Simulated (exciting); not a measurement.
# Tl L₃-edge absorption of TlBr, all-electron BSE

Wanted: the near-edge spectrum and the bound core excitons at the Tl L₃ edge of TlBr.

Program: exciting sodium. Level of theory: X-ray absorption, core-level Bethe-Salpeter equation, exchange and statically screened direct term, Tamm-Dancoff, all-electron LAPW+lo LDA. Results are calculated unless marked as measured.

### 1. The structure

It takes space group Fm-3m (No. 225, cubic). Conventional cell: a = 6.684 Å, b = 6.684 Å, c = 6.684 Å, α = 90.00°, β = 90.00°, γ = 90.00°. Nearest to Tl lie 6 Br at 3.34 Å. Nearest to Br lie 6 Tl at 3.34 Å. Farther neighbours and most contacts between anions are not listed.

As a file:

```cif
data_structure
_symmetry_space_group_name_H-M 'P 1'
_symmetry_Int_Tables_number 1
_cell_length_a 4.7264
_cell_length_b 4.7264
_cell_length_c 4.7264
_cell_angle_alpha 60.000
_cell_angle_beta 60.000
_cell_angle_gamma 60.000
_cell_volume 74.66
loop_
_atom_site_label
_atom_site_type_symbol
_atom_site_fract_x
_atom_site_fract_y
_atom_site_fract_z
_atom_site_occupancy
Tl1 Tl 0.00000 0.00000 0.00000 1
Br2 Br 0.50000 0.50000 0.50000 1
```

Differences between curves are given as r.m.s. difference over r.m.s. height.

### 2. Ground state

The species files are the program's own, with muffin-tin radii set in the input.

Input file input.xml:

```
<input>
  <title>TlBr</title>
  <structure speciespath="." autormt="false" epslat="1.0e-5">
    <crystal>
      <basevect>0.0000000000 6.3155436289 6.3155436289</basevect>
      <basevect>6.3155436289 0.0000000000 6.3155436289</basevect>
      <basevect>6.3155436289 6.3155436289 0.0000000000</basevect>
    </crystal>
    <species speciesfile="Tl.xml" rmt="2.300">
      <atom coord="0.0000000000 0.0000000000 0.0000000000"/>
    </species>
    <species speciesfile="Br.xml" rmt="2.300">
      <atom coord="0.5000000000 0.5000000000 0.5000000000"/>
    </species>
  </structure>
  <groundstate do="fromscratch" xctype="LDA_PW" ngridk="4 4 4" rgkmax="7" gmaxvr="14" nempty="8" swidth="0.001" maxscl="100" epsengy="1e-5"/>
</input>
```

Command:

```sh
$ OMP_NUM_THREADS=1 mpirun -n 4 exciting
```

Output:

```text
EXCITING SODIUM started
********************************************************************************
* Ground-state run starting from atomic densities                              *
********************************************************************************
+ Starting initialization                                                      +
 Lattice vectors (cartesian) :
      0.0000000000      6.3155436289      6.3155436289
      6.3155436289      0.0000000000      6.3155436289
      6.3155436289      6.3155436289      0.0000000000
 Reciprocal lattice vectors (cartesian) :
     -0.4974381998      0.4974381998      0.4974381998
      0.4974381998     -0.4974381998      0.4974381998
      0.4974381998      0.4974381998     -0.4974381998
 Unit cell volume                           :     503.8046999434
 Brillouin zone volume                      :       0.4923539091
 Species :    1 (Tl)
     parameters loaded from                 :    Tl.xml
     name                                   :    thallium
     nuclear charge                         :     -81.00000000
     electronic charge                      :      81.00000000
     atomic mass                            :  372567.96410000
     muffin-tin radius                      :       2.30000000
     # of radial points in muffin-tin       :     600
     atomic positions (lattice) :
       1 :   0.00000000  0.00000000  0.00000000
 Species :    2 (Br)
     parameters loaded from                 :    Br.xml
     name                                   :    bromine
     nuclear charge                         :     -35.00000000
     electronic charge                      :      35.00000000
     atomic mass                            :  145656.08150000
     muffin-tin radius                      :       2.30000000
     # of radial points in muffin-tin       :     350
     atomic positions (lattice) :
       1 :   0.50000000  0.50000000  0.50000000
 Total number of atoms per unit cell        :       2
 Spin treatment                             :    spin-unpolarised
 Number of Bravais lattice symmetries       :      48
 Number of crystal symmetries               :      48
 k-point grid                               :       4    4    4
 Total number of k-points                   :       8
 k-point set is reduced with crystal symmetries
 R^MT_min * |G+k|_max (rgkmax)              :       7.00000000
 Species with R^MT_min                      :       1 (Tl)
 Maximum |G+k| for APW functions            :       3.04347826
 Maximum |G| for potential and density      :      14.00000000
 G-vector grid sizes                        :      40    40    40
 Total number of G-vectors                  :   23409
 Maximum angular momentum used for
     APW functions                          :       8
     computing H and O matrix elements      :       8
     potential and density                  :       8
     inner part of muffin-tin               :       2
 Total nuclear charge                       :    -116.00000000
 Total electronic charge                    :     116.00000000
 Total core charge                          :      80.00000000
 Total valence charge                       :      36.00000000
 Number of empty states                     :       8
 Total number of valence states             :      27
 Maximum Hamiltonian size                   :     291
 Maximum number of plane-waves              :     259
 Total number of local-orbitals             :      32
 Exchange-correlation type                  :       3
     Perdew-Wang, Phys. Rev. B 45, 13244 (1992)
 Smearing scheme                            :    Gaussian
 Smearing width                             :       0.00100000
 Using multisecant Broyden potential mixing
+ Ending initialization                                                        +
********************************************************************************
* Groundstate module started                                                   *
********************************************************************************
 Output level for this task is set to normal
+ Self-consistent loop started                                                 +
 Density and potential initialised from atomic data
+ SCF iteration number :    1                                                  +
 Total energy                               :    -22873.82808409
 _______________________________________________________________
 Fermi energy                               :         0.08607329
 Kinetic energy                             :     26168.58960043
 Coulomb energy                             :    -48582.65313450
 Exchange energy                            :      -448.08173148
 Correlation energy                         :       -11.68281854
 DOS at Fermi energy (states/Ha/cell)       :         0.00000000
 Electron charges :
     core                                   :        80.00000000
     core leakage                           :         0.00077477
     valence                                :        36.00000000
     interstitial                           :         4.38289023
     charge in muffin-tin spheres :
                  atom     1    Tl          :        78.22643780
                  atom     2    Br          :        33.39067196
     total charge in muffin-tins            :       111.61710977
     total charge                           :       116.00000000
 Estimated fundamental gap                  :         0.08795272
        valence-band maximum at    3      0.5000  0.0000  0.0000
     conduction-band minimum at    3      0.5000  0.0000  0.0000
[... further iterations ...]
| Convergence targets achieved. Performing final SCF iteration                 +
 Total energy                               :    -22880.96242492
 _______________________________________________________________
 Fermi energy                               :         0.07844345
 Kinetic energy                             :     26163.31232783
 Coulomb energy                             :    -48584.50599696
 Exchange energy                            :      -448.08800738
 Correlation energy                         :       -11.68074842
 DOS at Fermi energy (states/Ha/cell)       :         0.00000000
 Electron charges :
     core                                   :        80.00000000
     core leakage                           :         0.00076337
     valence                                :        36.00000000
     interstitial                           :         4.51712930
     charge in muffin-tin spheres :
                  atom     1    Tl          :        78.31906971
                  atom     2    Br          :        33.16380099
     total charge in muffin-tins            :       111.48287070
     total charge                           :       116.00000000
 Estimated fundamental gap                  :         0.07209532
        valence-band maximum at    3      0.5000  0.0000  0.0000
     conduction-band minimum at    3      0.5000  0.0000  0.0000
+ Self-consistent loop stopped                                                 +
 STATE.OUT is written
********************************************************************************
* Groundstate module stopped                                                   *
********************************************************************************
 Total time spent (seconds)                 :        21.59
- CAUTION! Warnings have been written in file WARNING.OUT !                    -
| EXCITING SODIUM stopped                                                      =
```

Elapsed: 22 s, on 4 MPI ranks of Arm Neoverse V2, shared host.

The warnings file holds hints only, no warning.

The mesh shows a gap of 1.96 eV. Core levels (Dirac, from the valence top):

| atom | level | energy (eV) |
| --- | --- | --- |
| Tl | 3s1/2 | -3621.8 |
| Tl | 3p1/2 | -3347.9 |
| Tl | 3p3/2 | -2889.2 |
| Tl | 3d3/2 | -2436.4 |
| Tl | 3d5/2 | -2338.4 |
| Tl | 4s1/2 | -803.5 |
| Tl | 4p1/2 | -685.6 |
| Tl | 4p3/2 | -573.8 |
| Tl | 4d3/2 | -381.2 |
| Tl | 4d5/2 | -360.3 |
| Tl | 4f5/2 | -111.4 |
| Tl | 4f7/2 | -106.8 |
| Tl | 5s1/2 | -125.4 |

### 3. A richer basis for the empty states

Each species file gets more local orbitals, built from u and its energy derivative at 0.15 Ha and u at 0.9 Ha.

input.xml is that of step 2.

Input file SPECIES.xml, added lines:

```
<lo l="L">  <!-- L = 0, 1, 2, and 3 from Cs on -->
  <wf matchingOrder="0" trialEnergy="0.1500" searchE="false"/>
  <wf matchingOrder="1" trialEnergy="0.1500" searchE="false"/>
  <wf matchingOrder="0" trialEnergy="0.9000" searchE="false"/>
</lo>
```

Command:

```sh
$ OMP_NUM_THREADS=1 mpirun -n 4 exciting
```

Output:

```text
EXCITING SODIUM started
********************************************************************************
* Ground-state run starting from atomic densities                              *
********************************************************************************
+ Starting initialization                                                      +
[... lattice and species ...]
 Spin treatment                             :    spin-unpolarised
 Number of Bravais lattice symmetries       :      48
[...]
+ Self-consistent loop stopped                                                 +
 STATE.OUT is written
********************************************************************************
* Groundstate module stopped                                                   *
********************************************************************************
 Total time spent (seconds)                 :        24.21
- CAUTION! Warnings have been written in file WARNING.OUT !                    -
| EXCITING SODIUM stopped                                                      =
[key lines of the parts left out:]
Total energy                               :    -22880.96270645
Fermi energy                               :         0.07860980
```

The job ended after 26 s (4 MPI ranks).

Against the first ground state the total energy moves by -4 meV an atom and the gap by 0.00 eV.

(Continued in part 2 of 3.)

[Banner, clock and machine lines of the logs are left out without a mark of their own.]

[Logs are printed without paths, hosts, clocks, repeated set-up lines and the standing remarks that a program may print on its own settings, such as how far it seeks lower states.]

[Hosts, paths, dates, database ids (printed as entryN), source tags and the programs' standing remarks are cut or masked in the printed files.]
